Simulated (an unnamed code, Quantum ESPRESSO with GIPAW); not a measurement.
**19F and 139La NMR of LaF3 (Fluocerite-(La)), calculated**

The task is to compute the NMR parameters of LaF3 (Fluocerite-(La)) site by site.

What was measured: 139La quadrupolar coupling 15.9 MHz, 139La asymmetry η_Q 0.82, 139La quadrupolar coupling 16 MHz and 139La asymmetry η_Q 0.81, in “NMR parameters in alkali, alkaline earth and rare earth fluorides from first principle calculations” (2011; arXiv:1105.1645), quoting earlier work. Signs of C_Q are not measured. The 19F shift of F(3) is -23.6 ppm against CFCl3, in “NMR parameters in alkali, alkaline earth and rare earth fluorides from first principle calculations” (2011; arXiv:1105.1645). The 19F shift of F(2) is 25.3 ppm against CFCl3, in “NMR parameters in alkali, alkaline earth and rare earth fluorides from first principle calculations” (2011; arXiv:1105.1645). The 19F shift of F(1) is 16.9 ppm against CFCl3, in “NMR parameters in alkali, alkaline earth and rare earth fluorides from first principle calculations” (2011; arXiv:1105.1645).

Calculated with Quantum ESPRESSO with GIPAW 8.0dev (patched build); DFT, PBEsol, plane-wave PAW (pslibrary 1.0.0 recipes), scalar-relativistic, GIPAW; a patched development version of the program.

### 1. Set-up

It takes space group P-3c1 (No. 165, trigonal). The conventional cell has a = 7.190 Å, b = 7.190 Å, c = 7.367 Å, α = 90.00°, β = 90.00°, γ = 120.00°. La has 11 F at 2.41 to 3.06 Å nearest. F has 3 La at 2.47 Å nearest. Nearest to F lie 3 La at 2.41 Å. F has 4 La at 2.46 to 3.06 Å nearest. Farther neighbours and most contacts between anions are not listed.

The cell is an entry of the Crystallography Open Database.

This structure had its atoms relaxed beforehand (DFT, PBEsol, plane-wave PAW, default files (PAW set soft_2), scalar-relativistic, the unnamed code), starting from the database entry, since shieldings follow bond lengths closely.

### 2. The SCF step

GIPAW is a response on top of the ground state, so the wavefunctions come first. Their errors pass straight into the induced current, hence the tight threshold. No empty states are asked for: the response is solved without them. The mesh has a spacing of 0.43 Å⁻¹ at most. The PAW files were made with ld1.x from the pslibrary 1.0.0 recipes, with GIPAW reconstruction switched on (the recipe of F slightly mended, as the packaged one fails to give a sound file).

scf.in

```
&control
  calculation = 'scf'
  prefix = 'x'
  outdir = './tmp/'
  pseudo_dir = './'
/
&system
  ibrav = 0
  nat = 24
  ntyp = 2
  ecutwfc = 85
  ecutrho = 540
  nbnd = 96
/
&electrons
  conv_thr = 1.0d-10
  mixing_beta = 0.7
  electron_maxstep = 100
/
ATOMIC_SPECIES
  La 138.905 La.pbesol-spfn-kjpaw_psl.1.0.0-gipaw.UPF
  F 18.998 F.pbesol-n-kjpaw_psl.1.0.0-gipaw.UPF
CELL_PARAMETERS angstrom
  7.19000000 0.00000000 0.00000000
  -3.59500000 6.22672265 0.00000000
  0.00000000 0.00000000 7.36700000
ATOMIC_POSITIONS crystal
  La 0.65690805 0.65690805 0.75000000
  La 0.00000000 0.34309195 0.75000000
  La 0.34309195 0.00000000 0.75000000
  La 0.34309195 0.34309195 0.25000000
  La -0.00000000 0.65690805 0.25000000
  La 0.65690805 0.00000000 0.25000000
  F 0.00000000 0.00000000 0.75000000
  F 0.00000000 0.00000000 0.25000000
  F 0.33333333 0.66666667 0.68534361
  F 0.66666667 0.33333333 0.81465639
  F 0.66666667 0.33333333 0.31465639
  F 0.33333333 0.66666667 0.18534361
  F 0.37073058 0.31054150 0.58033681
  F 0.68945850 0.06018908 0.58033681
  F 0.93981092 0.62926942 0.58033681
  F 0.31054150 0.37073058 0.91966319
  F 0.06018908 0.68945850 0.91966319
  F 0.62926942 0.93981092 0.91966319
  F 0.62926942 0.68945850 0.41966319
  F 0.31054150 0.93981092 0.41966319
  F 0.06018908 0.37073058 0.41966319
  F 0.68945850 0.62926942 0.08033681
  F 0.93981092 0.31054150 0.08033681
  F 0.37073058 0.06018908 0.08033681
K_POINTS automatic
  3 3 2 0 0 0
```

Run with:

```
$ mpirun -np 8 pw.x -nk 4 -in scf.in > scf.out
```

Log:

```text
using ibrav=0 with symmetry is DISCOURAGED, use correct ibrav instead

     bravais-lattice index     =            0
     lattice parameter (alat)  =      13.5871  a.u.
     unit-cell volume          =    2225.7464 (a.u.)^3
     number of atoms/cell      =           24
     number of atomic types    =            2
     number of electrons       =       192.00
     number of Kohn-Sham states=           96
     kinetic-energy cutoff     =      85.0000  Ry
     charge density cutoff     =     540.0000  Ry
     scf convergence threshold =      1.0E-10
     mixing beta               =       0.7000
     number of iterations used =            8  plain     mixing
     Exchange-correlation= SLA-PW-PSX-PSC
                           (   1   4  10   8   0   0   0)
[...]
La               11.00   138.90500     La( 1.00)
     F                 7.00    18.99800     F ( 1.00)

     12 Sym. Ops., with inversion, found ( 6 have fractional translation)
[...]
number of k points=     6
[...]
Dense  grid:   471559 G-vectors     FFT dimensions: ( 108, 108, 108)

     Smooth grid:   235419 G-vectors     FFT dimensions: (  80,  80,  90)

     Check: negative core charge=   -0.000002

     Initial potential from superposition of free atoms

     starting charge     191.8365, renormalised to     192.0000
     Starting wfcs are  192 randomized atomic wfcs

     Self-consistent Calculation

     iteration #  1     ecut=    85.00 Ry     beta= 0.70
     Davidson diagonalization with overlap
     ethr =  1.00E-02,  avg # of iterations =  1.0

     total energy              =   -3770.90602593 Ry
     estimated scf accuracy    <       2.66999019 Ry

     iteration #  2     ecut=    85.00 Ry     beta= 0.70
     Davidson diagonalization with overlap
     ethr =  1.39E-03,  avg # of iterations =  3.0

     total energy              =   -3771.64401471 Ry
     estimated scf accuracy    <       2.97003987 Ry

     iteration #  3     ecut=    85.00 Ry     beta= 0.70
     Davidson diagonalization with overlap
     ethr =  1.39E-03,  avg # of iterations =  2.0

     total energy              =   -3772.15717117 Ry
     estimated scf accuracy    <       0.03299653 Ry

[...]
total energy              =   -3772.19353402 Ry
[...]
iteration # 14     ecut=    85.00 Ry     beta= 0.70
     Davidson diagonalization with overlap
     ethr =  1.00E-13,  avg # of iterations =  4.5

     total energy              =   -3772.19353402 Ry
     estimated scf accuracy    <          1.3E-10 Ry

     iteration # 15     ecut=    85.00 Ry     beta= 0.70
     Davidson diagonalization with overlap
     ethr =  1.00E-13,  avg # of iterations =  2.7

     End of self-consistent calculation
     [one-electron energies left out]

!    total energy              =   -3772.19353402 Ry
     total all-electron energy =   -105472.442619 Ry
     estimated scf accuracy    <          2.0E-12 Ry

     The total energy is the sum of the following terms:
     one-electron contribution =    -332.51808350 Ry
     hartree contribution      =     305.22562536 Ry
     xc contribution           =    -604.32194603 Ry
     ewald contribution        =    -981.12379708 Ry
     one-center paw contrib.   =   -2159.45533277 Ry

     convergence has been achieved in  15 iterations
[...]
JOB DONE.
```

It took 3.4 min on 8 MPI ranks of Arm Neoverse V2, shared host; peak memory 6.6 GiB.

It converged in 15 cycles to an estimated accuracy of 2e-12 Ry, on 6 irreducible k-points.

### 3. Shieldings

A uniform field breaks periodicity, so gipaw.x applies it as a wave of small q and takes the limit. It solves for the first-order states, builds the induced current and gets the field at each nucleus by Biot–Savart; the PAW spheres add what the smooth waves miss near the nuclei. pawproj makes the reconstruction use the PAW data sets' own projectors.

nmr.in

```
&inputgipaw
  job = 'nmr'
  prefix = 'x'
  tmp_dir = './tmp/'
  restart_mode = 'from_scratch'
  verbosity = 'low'
  q_gipaw = 0.01
  spline_ps = .true.
  conv_threshold = 1.0d-14
  use_nmr_macroscopic_shape = .false.
  pawproj(1) = .true.
  pawproj(2) = .true.
/
```

Run with:

```
$ mpirun -np 8 gipaw.x -in nmr.in > nmr.out
```

Log:

```text
[banner, memory and clock lines left out]
[a note of our patched build left out]

     Parallelizing q-star over 1 images

     IMPORTANT: XC functional enforced from input :
     Exchange-correlation= PBESOL
                           (   1   4  10   8   0   0   0)
     Any further DFT definition will be discarded
     Please, verify this is what you really want

     Check: negative core charge=   -0.000002
[...]
projs nearly linearly dependent: l=0  n1,n2= 1, 2  s=  0.99388769
[...]
WARNING: some symmetry operations do not permute x, y and z, so the susceptibility and the shape term are
     wrong: all shieldings move alike (in wurtzite BN nosym gave 13 and 6 ppm more at 3 and 6 points an axis).
     Run pw.x with nosym, and raise the mesh until the susceptibility stays

     alpha_pv=     57.2058 eV

     spline_ps is .false., expect some extrapolation errors

     q-space interpolation up to   102.00 Rydberg

     GIPAW job: nmr
     NMR macroscopic correction: no
[...]
Computing the magnetic susceptibility     isolve=0    ethr=  0.1000E-13
     Starting from scratch
     k-point #    1 of     6      pool #  1    cpu time:       3.4
[...]
End of magnetic susceptibility calculation

     f-sum rule (1st term):
          -182.0001          0.0000          0.0000
             0.0000       -182.0001          0.0000
             0.0000          0.0000       -182.0650

     f-sum rule (2nd term):
            -6.1726          0.0000          0.0000
             0.0000         -6.1726          0.0000
             0.0000          0.0000         -6.1958

     f-sum rule (should be  -188.1724):
          -188.1727          0.0000          0.0000
             0.0000       -188.1727          0.0000
             0.0000          0.0000       -188.2608

[... susceptibilities left out ...]
     Contributions to the NMR chemical shifts: -------------------------------

     Macroscopic shape contribution in ppm:                    0.00
             0.0000          0.0000          0.0000
             0.0000          0.0000          0.0000
             0.0000          0.0000          0.0000

     Core contribution in ppm:

     Atom  1  La  pos: (  0.328454  0.568899  0.768463)  core sigma:        6274.01
     Atom  2  La  pos: ( -0.171546  0.297126  0.768463)  core sigma:        6274.01
     Atom  3  La  pos: (  0.343092  0.000000  0.768463)  core sigma:        6274.01
     Atom  4  La  pos: (  0.171546  0.297126  0.256154)  core sigma:        6274.01
     Atom  5  La  pos: ( -0.328454  0.568899  0.256154)  core sigma:        6274.01
     Atom  6  La  pos: (  0.656908  0.000000  0.256154)  core sigma:        6274.01
     Atom  7  F   pos: (  0.000000  0.000000  0.768463)  core sigma:         305.83
     Atom  8  F   pos: (  0.000000  0.000000  0.256154)  core sigma:         305.83
     Atom  9  F   pos: ( -0.000000  0.577350  0.702215)  core sigma:         305.83
     Atom 10  F   pos: (  0.500000  0.288675  0.834711)  core sigma:         305.83
     Atom 11  F   pos: (  0.500000  0.288675  0.322402)  core sigma:         305.83
     Atom 12  F   pos: ( -0.000000  0.577350  0.189906)  core sigma:         305.83
     Atom 13  F   pos: (  0.215460  0.268937  0.594623)  core sigma:         305.83
     Atom 14  F   pos: (  0.659364  0.052125  0.594623)  core sigma:         305.83
     Atom 15  F   pos: (  0.625176  0.544963  0.594623)  core sigma:         305.83
     Atom 16  F   pos: (  0.125176  0.321062  0.942303)  core sigma:         305.83
[...]
Atom 23  F   pos: (  0.784540  0.268937  0.082315)  core sigma:         305.83
     Atom 24  F   pos: (  0.340636  0.052125  0.082315)  core sigma:         305.83

     Bare contribution in ppm:

     Atom  1  La  pos: (  0.328454  0.568899  0.768463)  bare sigma:          44.35
[...]
Atom  2  La  pos: ( -0.171546  0.297126  0.768463)  bare sigma:          44.35
[...]
Atom  3  La  pos: (  0.343092  0.000000  0.768463)  bare sigma:          44.35
[...]
Atom  4  La  pos: (  0.171546  0.297126  0.256154)  bare sigma:          44.35
[...]
Atom  5  La  pos: ( -0.328454  0.568899  0.256154)  bare sigma:          44.35
[...]
Atom  6  La  pos: (  0.656908  0.000000  0.256154)  bare sigma:          44.35
[...]
Atom  7  F   pos: (  0.000000  0.000000  0.768463)  bare sigma:          39.42
[...]
Atom  8  F   pos: (  0.000000  0.000000  0.256154)  bare sigma:          39.42
[...]
Atom  9  F   pos: ( -0.000000  0.577350  0.702215)  bare sigma:          35.90
[...]
Atom 10  F   pos: (  0.500000  0.288675  0.834711)  bare sigma:          35.90
[...]
Atom 11  F   pos: (  0.500000  0.288675  0.322402)  bare sigma:          35.90
[...]
Atom 12  F   pos: ( -0.000000  0.577350  0.189906)  bare sigma:          35.90
[...]
Atom 13  F   pos: (  0.215460  0.268937  0.594623)  bare sigma:          47.23
[...]
Atom 14  F   pos: (  0.659364  0.052125  0.594623)  bare sigma:          47.23
[...]
Atom 13  F   pos: (  0.215460  0.268937  0.594623)  para_oo sigma:          -0.14
[...]
Atom 14  F   pos: (  0.659364  0.052125  0.594623)  para_oo sigma:          -0.14
[...]
Atom 15  F   pos: (  0.625176  0.544963  0.594623)  para_oo sigma:          -0.14
[...]
Atom 16  F   pos: (  0.125176  0.321062  0.942303)  para_oo sigma:          -0.14
[...]
Atom 23  F   pos: (  0.784540  0.268937  0.082315)  para_oo sigma:          -0.14
[...]
Atom 24  F   pos: (  0.340636  0.052125  0.082315)  para_oo sigma:          -0.14
[...]
Paramagnetic US L_R Q_R contribution in ppm:

     Atom  1  La  pos: (  0.328454  0.568899  0.768463)  para_lq sigma:        2390.33
[...]
Atom  2  La  pos: ( -0.171546  0.297126  0.768463)  para_lq sigma:        2390.33
[...]
Atom  3  La  pos: (  0.343092  0.000000  0.768463)  para_lq sigma:        2390.33
[...]
Atom  4  La  pos: (  0.171546  0.297126  0.256154)  para_lq sigma:        2390.33
[...]
Atom  5  La  pos: ( -0.328454  0.568899  0.256154)  para_lq sigma:        2390.33
[...]
Atom  6  La  pos: (  0.656908  0.000000  0.256154)  para_lq sigma:        2390.33
[...]
Atom  7  F   pos: (  0.000000  0.000000  0.768463)  para_lq sigma:        -323.23
[...]
Atom  8  F   pos: (  0.000000  0.000000  0.256154)  para_lq sigma:        -323.23
[...]
Atom  9  F   pos: ( -0.000000  0.577350  0.702215)  para_lq sigma:        -322.32
[...]
Atom 10  F   pos: (  0.500000  0.288675  0.834711)  para_lq sigma:        -322.32
[...]
Atom 11  F   pos: (  0.500000  0.288675  0.322402)  para_lq sigma:        -322.32
[...]
Atom 12  F   pos: ( -0.000000  0.577350  0.189906)  para_lq sigma:        -322.32
[...]
Atom 13  F   pos: (  0.215460  0.268937  0.594623)  para_lq sigma:        -325.13
[...]
Atom 14  F   pos: (  0.659364  0.052125  0.594623)  para_lq sigma:        -325.13
[...]
Atom 15  F   pos: (  0.625176  0.544963  0.594623)  para_lq sigma:        -325.13
[...]
Atom 16  F   pos: (  0.125176  0.321062  0.942303)  para_lq sigma:        -325.13
[...]
Atom 23  F   pos: (  0.784540  0.268937  0.082315)  para_lq sigma:        -325.13
[...]
Atom 24  F   pos: (  0.340636  0.052125  0.082315)  para_lq sigma:        -325.13
[...]
Total NMR chemical shifts in ppm: ---------------------------------------
     (adopting the Simpson convention for anisotropy and asymmetry)-----------

     Atom  1  La  pos: (  0.328454  0.568899  0.768463)  Total sigma:        4566.33
          4556.4388        -16.7425         -0.7068
           -16.7425       4537.1062          0.4081
           -15.0972          8.7164       4605.4596

     La      1    anisotropy:     61.71    eta:    0.8910
[...]
Atom  2  La  pos: ( -0.171546  0.297126  0.768463)  Total sigma:        4566.33
[... its tensor is left out ...]
     Atom  3  La  pos: (  0.343092  0.000000  0.768463)  Total sigma:        4566.33
[... its tensor is left out ...]
     Atom  4  La  pos: (  0.171546  0.297126  0.256154)  Total sigma:        4566.33
[... its tensor is left out ...]
     Atom  5  La  pos: ( -0.328454  0.568899  0.256154)  Total sigma:        4566.33
[... its tensor is left out ...]
     Atom  6  La  pos: (  0.656908  0.000000  0.256154)  Total sigma:        4566.33
[... its tensor is left out ...]
     Atom  7  F   pos: (  0.000000  0.000000  0.768463)  Total sigma:          29.04
            74.5011         -0.0000         -0.0000
             0.0000         74.5011          0.0000
             0.0000          0.0000        -61.8769

     F       7    anisotropy:   -136.38    eta:    0.0000
[...]
Atom  8  F   pos: (  0.000000  0.000000  0.256154)  Total sigma:          29.04
[... its tensor is left out ...]
     Atom  9  F   pos: ( -0.000000  0.577350  0.702215)  Total sigma:          10.32
            62.6808         -1.0855          0.0000
             1.0855         62.6808         -0.0000
            -0.0000         -0.0000        -94.3942

     F       9    anisotropy:   -157.08    eta:    0.0000
[...]
Atom 10  F   pos: (  0.500000  0.288675  0.834711)  Total sigma:          10.32
[... its tensor is left out ...]
     Atom 11  F   pos: (  0.500000  0.288675  0.322402)  Total sigma:          10.32
[... its tensor is left out ...]
     Atom 12  F   pos: ( -0.000000  0.577350  0.189906)  Total sigma:          10.32
[... its tensor is left out ...]
     Atom 13  F   pos: (  0.215460  0.268937  0.594623)  Total sigma:          71.08
           -12.8963        -24.9378         29.9263
           -25.5186         74.8216        -38.3758
            33.6422        -37.2748        151.3048

     F      13    anisotropy:    155.87    eta:    0.8006
[...]
Atom 14  F   pos: (  0.659364  0.052125  0.594623)  Total sigma:          71.08
[... its tensor is left out ...]
     Atom 15  F   pos: (  0.625176  0.544963  0.594623)  Total sigma:          71.08
[... its tensor is left out ...]
     Atom 16  F   pos: (  0.125176  0.321062  0.942303)  Total sigma:          71.08
[... its tensor is left out ...]
     Atom 17  F   pos: ( -0.284540  0.597089  0.942303)  Total sigma:          71.08
[... its tensor is left out ...]
     Atom 18  F   pos: (  0.159364  0.813900  0.942303)  Total sigma:          71.08
[... its tensor is left out ...]
     Atom 19  F   pos: (  0.284540  0.597089  0.429994)  Total sigma:          71.08
[... its tensor is left out ...]
     Atom 20  F   pos: ( -0.159364  0.813900  0.429994)  Total sigma:          71.08
[... its tensor is left out ...]
     Atom 21  F   pos: ( -0.125176  0.321062  0.429994)  Total sigma:          71.08
[... its tensor is left out ...]
     Atom 22  F   pos: (  0.374824  0.544963  0.082315)  Total sigma:          71.08
[... its tensor is left out ...]
     Atom 23  F   pos: (  0.784540  0.268937  0.082315)  Total sigma:          71.08
[... its tensor is left out ...]
     Atom 24  F   pos: (  0.340636  0.052125  0.082315)  Total sigma:          71.08
[... its tensor is left out ...]
```

The job ended after 34 min (8 MPI ranks; peak memory 4.6 GiB; 4.6 h of CPU time).

The f-sum rule is met to 0.088 of 188.2 (0.05 %). Converged shieldings require that this miss be small, but a small miss does not prove them. gipaw.x warns that with these symmetry operations the susceptibility and the shape term are unreliable; the other terms are not touched.

From the symmetric part of each tensor, with principal values σ11 ≤ σ22 ≤ σ33: σ_iso is their mean, the span is σ33 − σ11 and the skew 3(σ_iso − σ22)/span. (gipaw.x prints an anisotropy in another convention.)

| site | atom no. | atoms in cell | σ_iso (ppm) | span (ppm) | skew |
| --- | --- | --- | --- | --- | --- |
| La | 1 | 6 | 4566 | 80 | 0.08 |
| F(1) | 7 | 2 | 29.0 | 136.4 | -1.00 |
| F(2) | 9 | 4 | 10.3 | 157.1 | -1.00 |
| F(3) | 13 | 12 | 71.1 | 197.5 | 0.16 |

The macroscopic shape term is switched off. For a spherical sample the valence susceptibility of this run would add about 6 ppm to every site, a rough estimate, since the susceptibility converges slowly and lacks part of the PAW terms, above all in hexagonal and trigonal cells. Differences within the crystal don't depend on it, but shieldings of different compounds can't be compared to better than a few ppm without it.

An axis of order three or more runs through F(1) and F(2), so two principal values coincide and the skew is ±1. In this run the largest span is that of F(3) (site symmetry 1), with principal values -22.5, 60.7 and 175.0 ppm.

(Part 1 of 2 ends here.)

[Banner, clock, file and message-heading lines were taken out of the pw.x and gipaw.x logs.]

[Logs are printed without paths, hosts, clocks, repeated set-up lines and the standing remarks that a program may print on its own settings, such as how far it seeks lower states.]

[Hosts, paths, dates, database ids (printed as entryN), source tags and the programs' standing remarks are cut or masked in the printed files.]

[Where no reference line passes its bar on scatter, no shift is given, so a measured shift of this compound may stand uncompared.]
